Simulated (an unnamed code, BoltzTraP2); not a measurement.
# CdTe: band edges, effective masses and transport

Wanted: the gap, valleys, effective masses and constant-relaxation-time transport of CdTe.

Calculated with the unnamed code; DFT LDA, scalar-relativistic, plane waves, PAW.

### 1. The structure

The structure is hexagonal, space group P6_3mc (No. 186). The conventional cell has a = 4.633 Å, b = 4.633 Å, c = 7.602 Å, α = 90.00°, β = 90.00°, γ = 120.00°. Cd has 4 Te at 2.84 to 2.85 Å nearest. Te has 4 Cd at 2.84 to 2.85 Å nearest. Farther neighbours and most contacts between anions are not listed.

Structure file:

```cif
data_structure
_symmetry_space_group_name_H-M 'P6_3mc'
_symmetry_Int_Tables_number 186
_cell_length_a 4.6333
_cell_length_b 4.6333
_cell_length_c 7.6024
_cell_angle_alpha 90.000
_cell_angle_beta 90.000
_cell_angle_gamma 120.000
_cell_volume 141.34
loop_
_atom_site_label
_atom_site_type_symbol
_atom_site_symmetry_multiplicity
_atom_site_Wyckoff_symbol
_atom_site_fract_x
_atom_site_fract_y
_atom_site_fract_z
_atom_site_occupancy
Cd1 Cd 2 b 0.33333 0.66667 0.00036 1
Te1 Te 2 b 0.33333 0.66667 0.37463 1
```

### 2. A first look on a coarse mesh

A coarse mesh with broad smearing shows cheaply whether there is a gap and how far the cell is from rest. The later settings follow from it.

The input, input.yaml:

```yaml
crystal:
  lattice:
    - [4.633267, 0.0, 0.0]
    - [-2.316634, 4.012527, 0.0]
    - [0.0, 0.0, 7.602432]
  atoms:
    - { symbol: Cd, position: [0.333333, 0.666667, 0.000365] }
    - { symbol: Cd, position: [0.666667, 0.333333, 0.500365] }
    - { symbol: Te, position: [0.333333, 0.666667, 0.374635] }
    - { symbol: Te, position: [0.666667, 0.333333, 0.874635] }
kpoints:
  mp_grid: { grid: [6, 6, 4] }
hamiltonian:
  xc: lda
scf:
  occupations: { method: gaussian, width: 0.1 }
output:
  forces: true
  stress: true
  eigenvalues: true
```

Command:

```sh
dft run input.yaml --threads 2 --pin off --max-ram 5120MiB --backend cpu --events-out ev --progress --plain --runs-dir out
```

Numbers of over 12 decimals in the logs are rounded to 6 here.

What it wrote:

```text
Warning: the atoms were moved onto the symmetric positions of the space group found under crystal.symmetry.tolerance 1.0e-5 (fractional; no operation is sought that the atoms, as they stand in a round, miss by more than twice it, and no atom is moved by as much as it), and the run uses the moved positions. Before a round's move an operation carried an atom to 4.63e-6 Å from where it should land, the largest such dist [...]
Engine: dft, aarch64-unknown-linux-gnu
Pseudopotentials: kind: paw
Pseudopotential: Cd, paw, valence charge 20, recommended cutoff 420 eV (normal), Cd.paw
Pseudopotential: Te, paw, valence charge 16, recommended cutoff 420 eV (normal), Te.paw
Functional definition: SPW92
  exchange = slater_x
  correlation = pw_c
Crystal: 4 atoms, lattice volume = 141.338 Å³
Basis set: ecut = 420 eV, 2779 PW (Γ)
Bands: 44, of which v1, the nominal top of the filled ones, is band 36 counted from 1 (35 counted from 0)
Symmetry: 12 space group operations
Space group: P63mc (ITA 186), of the structure as read, at distance tolerance 5.2e-5 Å
k-points: 21 of 144 (time reversal used)
Non-local potential: Cd, projectors of the file, l = 0: 3, l = 1: 2, l = 2: 2, l = 3: 1
Non-local potential: Te, projectors of the file, l = 0: 2, l = 1: 2, l = 2: 2, l = 3: 2
PAW form: soft (Blöchl's): semilocal exchange-correlation on the pseudo side does not see the compensation charge
PAW frozen core: Cd, regenerated for the run's functional, and the local potential with it (the file was generated under x = pbe(κ = 0.804, μ = 0.219515), c = pbe(β = 0.066725))
PAW frozen core: Te, regenerated for the run's functional, and the local potential with it (the file was generated under x = pbe(κ = 0.804, μ = 0.219515), c = pbe(β = 0.066725))
PAW one-centre angular grid: Cd, 590 points (default); XC on 64 Gauss nodes
PAW one-centre angular grid: Te, 590 points (default); XC on 64 Gauss nodes
Initial density: superposition of atomic densities (neutral atoms: chi_scale 0, normalization atom), corrected by the library's trained network
Initial wavefunctions: pseudopotential atomic-orbital guess
Functional: x = slater, c = lda
SCF iter   1: F=—  HF=-29891.526481 eV  |F-HF|=—  |Δ(HF+E_count)|=         —  Δρ=6.33e-3  dr2=4.26e-2  ethr=1.77e-3  ⟨swp⟩=7.6  Hψ=3746  notcnv=0
preconditioner: auto → Resta (q_TF=auto, 2.438 Å⁻¹)  ε∞=3.9  [insulator: Δε(μ)=0.391 eV  Ē_g=11.080 eV  σ=0.100 eV  W_gap=0.99  n_scr=34 (ndim 8)  ℏωp=18.7 eV  f_vac=0.200  D(μ)=0.00/eV (n_scr^D=0)  ε∞_Penn≈3.9]
SCF iter   2: F=—  HF=-29891.513233 eV  |F-HF|=—  |Δ(HF+E_count)|=   1.32e-2  Δρ=2.56e-3  dr2=8.34e-3  ethr=5.92e-5  ⟨swp⟩=2.3  Hψ=1647  notcnv=0
SCF iter   3: F=—  HF=-29891.511549 eV  |F-HF|=—  |Δ(HF+E_count)|=   1.68e-3  Δρ=7.84e-4  dr2=7.46e-4  ethr=1.16e-5  ⟨swp⟩=2.0  Hψ=1068  notcnv=0
automatic band count: iteration 3 solves 43 bands in place of 44: the levels show a gap, and the empty bands left out lie too high to hold charge; the band table lists the bands solved (type scf.n_extra_bands for more)
SCF iter   4: F=—  HF=-29891.511564 eV  |F-HF|=—  |Δ(HF+E_count)|=   1.46e-5  Δρ=2.05e-4  dr2=7.35e-5  ethr=1.04e-6  ⟨swp⟩=2.2  Hψ=1221  notcnv=0
SCF iter   5: F=—  HF=-29891.511580 eV  |F-HF|=—  |Δ(HF+E_count)|=   1.62e-5  Δρ=5.77e-5  dr2=8.27e-6  ethr=1.02e-7  ⟨swp⟩=2.7  Hψ=1362  notcnv=0
SCF iter   6: F=—  HF=-29891.511585 eV  |F-HF|=—  |Δ(HF+E_count)|=   4.79e-6  Δρ=1.41e-5  dr2=4.86e-7  ethr=1.15e-8  ⟨swp⟩=2.0  Hψ=1031  notcnv=0
SCF iter   7: F=-29891.511585 eV  HF=-29891.511585 eV  |F-HF|=1.26e-8  |Δ(HF+E_count)|=   2.97e-7  Δρ=2.91e-6  dr2=1.58e-8  ethr=1.39e-10  ⟨swp⟩=9.6  Hψ=3758  notcnv=0
SCF 1 converged in 7 iterations: F = -29891.511585 eV  dr2 = 1.58e-8
  greatest PAW one-centre occupation: 1.000 electrons in one spin orbital (limit 2), on the Cd atom at site 1 (counted from 0), in its partial waves of l = 0
SCF converged after 7 iterations
Free energy (F): -29891.511585 eV
Harris-Foulkes:  -29891.511585 eV  (|F-HF|=1.26e-8)
Internal energy: -29891.511575 eV  (E = F + TS)
E sigma→0 (E₀):  -29891.511580 eV
Entropy (-TS):   -0.000010 eV (-0.003 meV/atom)
Fermi energy:    6.864355 eV
--- Per-component energies (eV) ---
  E_band       = -1630.289968
  E_kinetic    = 1372.221465
  E_local      = -11048.121609  (includes V_loc(G=0)·N_el)
  E_nonlocal   = -527.696978
  E_hartree    = 5536.748177
  E_xc         = -597.190053
  E_vxc        = -650.563008  (∫ρ·V_xc dr)
  E_paw        = -16915.776785  (= ΣΔE_a)
  E_vpaw       = -1849.629228  (= ΣTr[D̂ρ^β])
  E_aug_tail   = -0.000371  (compensation charges beyond the density's cutoff)
  E_ewald      = -7714.585882
  E_core_change = 2.890460  (= ΣΔE_core)
  E_smearing   = -0.000010  (= −TS)
  E_closure    = 0.000000  (closes the sum)
  Σ components = -29891.511585   (vs F -29891.511585, Δ=0.00e0)
--- Forces (eV/Å), atoms counted from 1 ---
  atom   1  Cd     0.00000000    -0.00000000    -0.00762003
  atom   2  Cd    -0.00000000     0.00000000    -0.00762003
  atom   3  Te     0.00000000    -0.00000000     0.00761970
  atom   4  Te    -0.00000000     0.00000000     0.00761970
  max |Σ_I F_I| component: 6.59e-7 eV/Å
--- Stress (GPa, compression-positive) ---
       -2.728829      -0.000000       0.000000
        0.000000      -2.728829       0.000000
        0.000000       0.000000      -2.777202
  P = ⅓ Tr σ = -2.7450 GPa (-27.450 kbar)
--- Band table (eV; the first three rows and the last of 21) ---
  k-point 0: bands = [... 32 lower, 5.8896, 6.5656, 6.6401, 6.6401, 7.0737, 8.0852, 11.1199, 11.1199, ... 3 higher]
  k-point 1: bands = [... 32 lower, 5.9876, 5.9876, 6.5160, 6.5160, 8.1121, 8.2036, 11.0831, 11.2356, ... 3 higher]
  k-point 2: bands = [... 32 lower, 6.2390, 6.2390, 6.2390, 6.2390, 8.4406, 8.4406, 11.5701, 11.5701, ... 3 higher]
  k-point 20: bands = [... 32 lower, 4.2778, 4.2778, 5.5305, 5.5305, 9.3696, 9.3696, 11.5518, 11.5518, ... 3 higher]
```

It took 9.4 s on 2 threads of Arm Neoverse N1, shared host; peak memory 0.39 GiB; 18 s of CPU time.

Numbers from this step:

```
free energy                         : -29891.5116 eV
pressure                            : -2.745 GPa
energy per atom                     : -7472.8779 eV
volume per atom                     : 35.33 Å³
VBM k                               : 0, 0, 0
CBM k                               : 0, 0, 0
gap on the ground-state mesh        : 0.4336 eV
direct gap on the ground-state mesh : 0.4336 eV
```

The cell starts stretched (-2.7 GPa), and the mesh shows a gap of 0.43 eV.

### 3. Relaxing the structure

Band edges move by tens of meV for each per cent of volume, so cell and ions are relaxed before anything is read from the bands.

input.yaml, the sections that differ from step 2:

```yaml
kpoints:
  mp_grid: { grid: [9, 9, 6] }
scf:
  occupations: { method: gaussian, width: 0.02 }
output:
  forces: true
  stress: true
  eigenvalues: true
  write_density: true
  write_potential: true
  elf: true
  volumetric_format: npy
relax:
  adjacent_minimum: "off"
  f_tol: 0.005
  max_steps: 80
  cell: { stress_tol: 0.05 }
# crystal, hamiltonian: as in step 2
```

What it wrote:

```text
[...]
Crystal: 4 atoms, lattice volume = 141.338 Å³
Basis set: ecut = 420 eV, 2779 PW (Γ)
Bands: 44, of which v1, the nominal top of the filled ones, is band 36 counted from 1 (35 counted from 0)
Symmetry: 12 space group operations
[...]
k-points: 48 of 486 (time reversal used)
[...]
SCF iter   1: F=—  HF=-29891.534159 eV  |F-HF|=—  |Δ(HF+E_count)|=         —  Δρ=6.39e-3  dr2=4.45e-2  ethr=1.77e-3  ⟨swp⟩=7.5  Hψ=8546  notcnv=0  defer=2
[...]
SCF iter   7: F=-29891.518684 eV  HF=-29891.518684 eV  |F-HF|=8.79e-9  |Δ(HF+E_count)|=   2.85e-7  Δρ=2.86e-6  dr2=1.46e-8  ethr=1.39e-10  ⟨swp⟩=14.5  Hψ=14927  notcnv=0
SCF 1 converged in 7 iterations: F = -29891.518684 eV  dr2 = 1.46e-8
[...]
relax step   1: F+E_penalty+E_count = -29891.51868360 eV  Δ(F+E_penalty+E_count) = +0.000e0 eV  max|allowed force component| = 9.755e-3 eV/Å  Δτ_max = 0.0000 Å  P = -2.750 GPa  Ω = 141.338 Å³  (7 SCF iters, dr2 threshold 1.00e-7 eV, accepted)
Crystal: 4 atoms, lattice volume = 126.438 Å³
Basis set: ecut = 420 eV, 2539 PW (Γ)
[...]
iter 1 solved again at ethr=8.42e-6 eV; its pass at ethr=3.10e-3 eV (dr2=6.06e-3 eV) is discarded
[...]
SCF iter   6: F=-29891.578083 eV  HF=-29891.578083 eV  |F-HF|=3.66e-8  |Δ(HF+E_count)|=   6.02e-7  Δρ=7.70e-6  dr2=9.35e-8  ethr=5.56e-10  ⟨swp⟩=11.5  Hψ=15627  notcnv=0
SCF 2 converged in 6 iterations: F = -29891.578083 eV  dr2 = 9.35e-8
relax step   2: F+E_penalty+E_count = -29891.57808331 eV  Δ(F+E_penalty+E_count) = -5.940e-2 eV  max|allowed force component| = 1.479e-2 eV/Å  Δτ_max = 0.0015 Å  P = +2.050 GPa  Ω = 126.438 Å³  energy of the carried Pulay correction = +2.506e-3 eV  (6 SCF iters, dr2 threshold 4.00e-7 eV, accepted)
Crystal: 4 atoms, lattice volume = 132.395 Å³
Basis set: ecut = 420 eV, 2587 PW (Γ)
[...]
SCF iter   6: F=-29891.608616 eV  HF=-29891.608616 eV  |F-HF|=9.84e-9  |Δ(HF+E_count)|=   1.13e-7  Δρ=2.62e-6  dr2=1.11e-8  ethr=5.56e-10  ⟨swp⟩=10.1  Hψ=14274  notcnv=0
SCF 3 converged in 6 iterations: F = -29891.608616 eV  dr2 = 1.11e-8
relax step   3: F+E_penalty+E_count = -29891.60861585 eV  Δ(F+E_penalty+E_count) = -3.053e-2 eV  max|allowed force component| = 6.522e-4 eV/Å  Δτ_max = 0.0019 Å  P = -0.255 GPa  Ω = 132.395 Å³  energy of the carried Pulay correction = +1.472e-3 eV  (6 SCF iters, dr2 threshold 4.00e-7 eV, accepted)
[...]
relax step   4: F+E_penalty+E_count = -29891.60932983 eV  Δ(F+E_penalty+E_count) = -7.140e-4 eV  max|allowed force component| = 1.806e-4 eV/Å  Δτ_max = 0.0000 Å  P = -0.011 GPa  Ω = 131.684 Å³  energy of the carried Pulay correction = +1.593e-3 eV  (4 SCF iters, dr2 threshold 1.65e-7 eV, accepted)
[...]
SCF iter   6: F=-29891.607675 eV  HF=-29891.607675 eV  |F-HF|=2.18e-11  |Δ(HF+E_count)|=  2.98e-10  Δρ=1.15e-7  dr2=2.68e-11  ethr=1.00e-12  ⟨swp⟩=5.1  Hψ=9888  notcnv=0
SCF 5 converged in 6 iterations: F = -29891.607675 eV  dr2 = 2.68e-11
relax step   5: F+E_penalty+E_count = -29891.60767461 eV  Δ(F+E_penalty+E_count) = +1.655e-3 eV  max|allowed force component| = 1.835e-4 eV/Å  Δτ_max = 0.0000 Å  P = -0.012 GPa  Ω = 131.684 Å³  stress off target by 1.22e-2 GPa  SCF on the basis re-selected at this cell (its energy is not comparable with the rows above)  (6 SCF iters)
basis re-selected at this cell: Δ(F+E_penalty+E_count) = +1.655e-3 eV, ΔP = -0.001 GPa vs the last step (what re-selecting the basis moved, of the pressure what is left beyond the Pulay correction that the steps carried, after the strain that the cell walked since its last selection, with what the two solves' SCF thresholds leave and, on support functions, any second-order correction that the steps lacked; it is no measure of the basis error at this ecutwfc). The dense FFT grid was sized anew with the basis: this SCF ran on 32×32×50 points, the steps before it on 32×32×54, so part of this shift can come from that change (see relax.cell in the input reference). [rest of the remark cut]
SCF converged after 6 iterations
Free energy (F): -29891.607675 eV
[...]
Internal energy: -29891.607675 eV  (E = F + TS)
E sigma→0 (E₀):  -29891.607675 eV
Fermi energy:    7.965238 eV
[...]
--- Forces (eV/Å), atoms counted from 1 ---
  atom   1  Cd     0.00000000     0.00000000     0.00018300
  atom   2  Cd    -0.00000000    -0.00000000     0.00018300
  atom   3  Te     0.00000000     0.00000000    -0.00018398
  atom   4  Te    -0.00000000    -0.00000000    -0.00018398
  max |Σ_I F_I| component: 1.95e-6 eV/Å
--- Stress (GPa, compression-positive) ---
       -0.012243      -0.000000      -0.000000
       -0.000000      -0.012243      -0.000000
       -0.000000      -0.000000      -0.010145
  P = ⅓ Tr σ = -0.0115 GPa (-0.115 kbar)
--- Band table (eV; the first three rows and the last of 48) ---
  k-point 0: bands = [... 32 lower, 6.7825, 7.5518, 7.6383, 7.6383, 8.2917, 9.1422, 12.0756, 12.0756, ... 4 higher]
  k-point 1: bands = [... 32 lower, 6.8326, 6.8326, 7.5718, 7.5718, 8.9617, 9.2004, 12.1303, 12.1303, ... 4 higher]
  k-point 2: bands = [... 32 lower, 6.9740, 6.9740, 7.3985, 7.3985, 9.3624, 9.5355, 12.1476, 12.2934, ... 4 higher]
  k-point 47: bands = [... 32 lower, 4.9637, 4.9637, 6.3727, 6.3727, 10.4330, 10.4330, 12.5087, 12.5087, ... 4 higher]
--- Relaxed structure (4 steps of the walk, 4 accepted, 1 SCFs on fresh bases) ---
  F+E_penalty+E_count = -29891.60767461 eV   max|allowed force component| = 1.835e-4 eV/Å   (the final SCF, on the basis selected at the relaxed cell)
  cell:  # Å, volume = 131.6842 Å³
    - [4.524480, 2.818971665127484e-7, 7.926358416170818e-18]
    - [-2.262240, 3.918314, -2.9747621584191485e-18]
    - [1.3005855211701017e-17, 1.8727292626000023e-18, 7.427893]
  atoms:
    - { symbol: Cd, position: [0.333333, 0.666667, 0.000422636] }
    - { symbol: Cd, position: [0.666667, 0.333333, 0.500423] }
    - { symbol: Te, position: [0.333333, 0.666667, 0.374577] }
    - { symbol: Te, position: [0.666667, 0.333333, 0.874577] }
```

Wall time 2.4 min (2 threads); peak memory 0.51 GiB; 4.7 min of CPU time.

Step by step:

```
step  energy less that of the first step (eV)  largest force component (eV/Å)  pressure (GPa)  volume (Å³)
   1                                   0.0000                          0.0098           -2.75       141.34
   2                                  -0.0594                          0.0148            2.05       126.44
   3                                  -0.0899                          0.0007           -0.26       132.39
   4                                  -0.0906                          0.0002           -0.01       131.68
  5*                                  -0.0890                          0.0002           -0.01       131.68
```

Relaxation steps marked * repeat the geometry before them on a plane-wave basis chosen anew for their cell, so energy and pressure can jump there.

Forces are held to the 12 operations that the run works with; a distortion that breaks them can't arise in this run.

```
conventional cell, symmetrised  before  after  change
                         a (Å)   4.633  4.524  -2.3 %
                         b (Å)   4.633  4.524  -2.3 %
                         c (Å)   7.602  7.428  -2.3 %
              volume (Å³/atom)   35.33  32.92  -6.8 %
```

This step gave:

```
free energy                         : -29891.6077 eV
pressure                            : -0.01154 GPa
energy per atom                     : -7472.9019 eV
volume per atom                     : 32.92 Å³
gap on the ground-state mesh        : 0.6534 eV
direct gap on the ground-state mesh : 0.6534 eV
```

ELF in the ac plane at fractional y = 0.333, with atoms of Cd and Te within 0.2 Å of it. It is the smooth field of the valence electrons, not physical close to the nuclei.

Ten even steps from '_' (0.01) to '@' (0.86), each cell a mean:
```
--::..::--++##**==--==++##**
==::..::--****==..____--**##
++::..::==##**==______::++##
++::....==##**==..__..==**##
==..__..--**##**======++****
::______::==**##******####++
..________::==++++++++++==--
__________..::::::::::::::..
............::::--====--::..
::::--::::::::==**##**==::::
--==++==--::::==##@@%%++--::
==******++--::==##%%##++::::
**######**==::--==++++--::--
**######**==::::::----::::==
**####****++::::::::::..::==
++******++==::............--
--==++==--::..____________..
..::--::::..________________
..........__________________
............::----====--::..
::..::::..::==**********++--
::::::::::==**##********##++
```
Columns run along a (4.5 Å), rows up along c (7.4 Å). Atoms in or near the plane, at fractional coordinates: Cd at (0.67, 0.50), Te at (0.67, 0.87).

Electrostatic potential energy in the ac plane at fractional y = 0.333, with atoms of Cd and Te within 0.2 Å of it. With pseudopotentials it is smooth inside the atoms' cores, unlike the true potential.

Ten even steps from '_' (-17 eV) to '@' (15 eV), each cell a mean:
```
%%######%%##**::--++==::++##
%%%%%%%%%%##==--@@@@@@==--**
%%%%%%%%%%##--==@@@@@@##::**
%%%%%%%%%%##==--@@@@@@==--**
%%%%@@%%%%%%**--::==--::++##
%%@@@@@@%%%%##**==--==++##%%
%%@@@@@@@@%%%%####**####%%%%
%%@@@@@@%%%%%%##**++++##%%%%
%%%%@@%%%%%%##==::....--**%%
%%%%%%%%%%##++..______..==##
%%%%%%%%%%##==__________--##
%%%%%%%%%%##++..________--##
%%##########**--______::++##
%%########%%##**==--==**##%%
%%######%%%%%%%%######%%%%%%
%%%%%%%%%%%%%%%%%%%%%%%%%%%%
%%%%%%%%%%%%%%%%%%%%%%%%%%%%
%%%%%%%%%%%%@@@@@@@@@@@@@@@@
%%%%%%%%%%%%%%@@@@%%@@@@@@%%
%%%%%%%%%%%%%%%%%%%%%%%%%%%%
%%%%##%%%%%%%%%%######%%%%%%
%%######%%%%##**==----++##%%
```
Columns run along a (4.5 Å; values clipped at the 3rd and 97th percentile), rows up along c (7.4 Å). Atoms in or near the plane, at fractional coordinates: Cd at (0.67, 0.50), Te at (0.67, 0.87).

Valence density in the ac plane at fractional y = 0.333, with atoms of Cd and Te within 0.2 Å of it. It is the smooth field of the valence electrons, not physical close to the nuclei.

Ten steps, logarithmic in the rise over the least value, from '0' (0 e/Å³) to '9' (23 e/Å³), each cell a mean:
```
10001123455321
10001124787531
10000125898631
00000124787521
00000012454321
00000011222210
00000001121100
00000001222100
00000012455310
00000025788521
00000126899731
11111125898631
11111113676421
11111111233211
01111000111000
00000000000000
00000000000000
00000000000000
00000000000000
00000000000000
00000001111100
00100111222211
```
Columns run along a (4.5 Å), rows up along c (7.4 Å). Atoms in or near the plane, at fractional coordinates: Cd at (0.67, 0.50), Te at (0.67, 0.87).

(Continued in part 2 of 4.)

[Launcher and loader lines and one remark on files are left out of these logs.]

[Logs are printed without paths, hosts, clocks, repeated set-up lines and the standing remarks that a program may print on its own settings, such as how far it seeks lower states.]

[Hosts, paths, dates, database ids (printed as entryN), source tags and the programs' standing remarks are cut or masked in the printed files.]
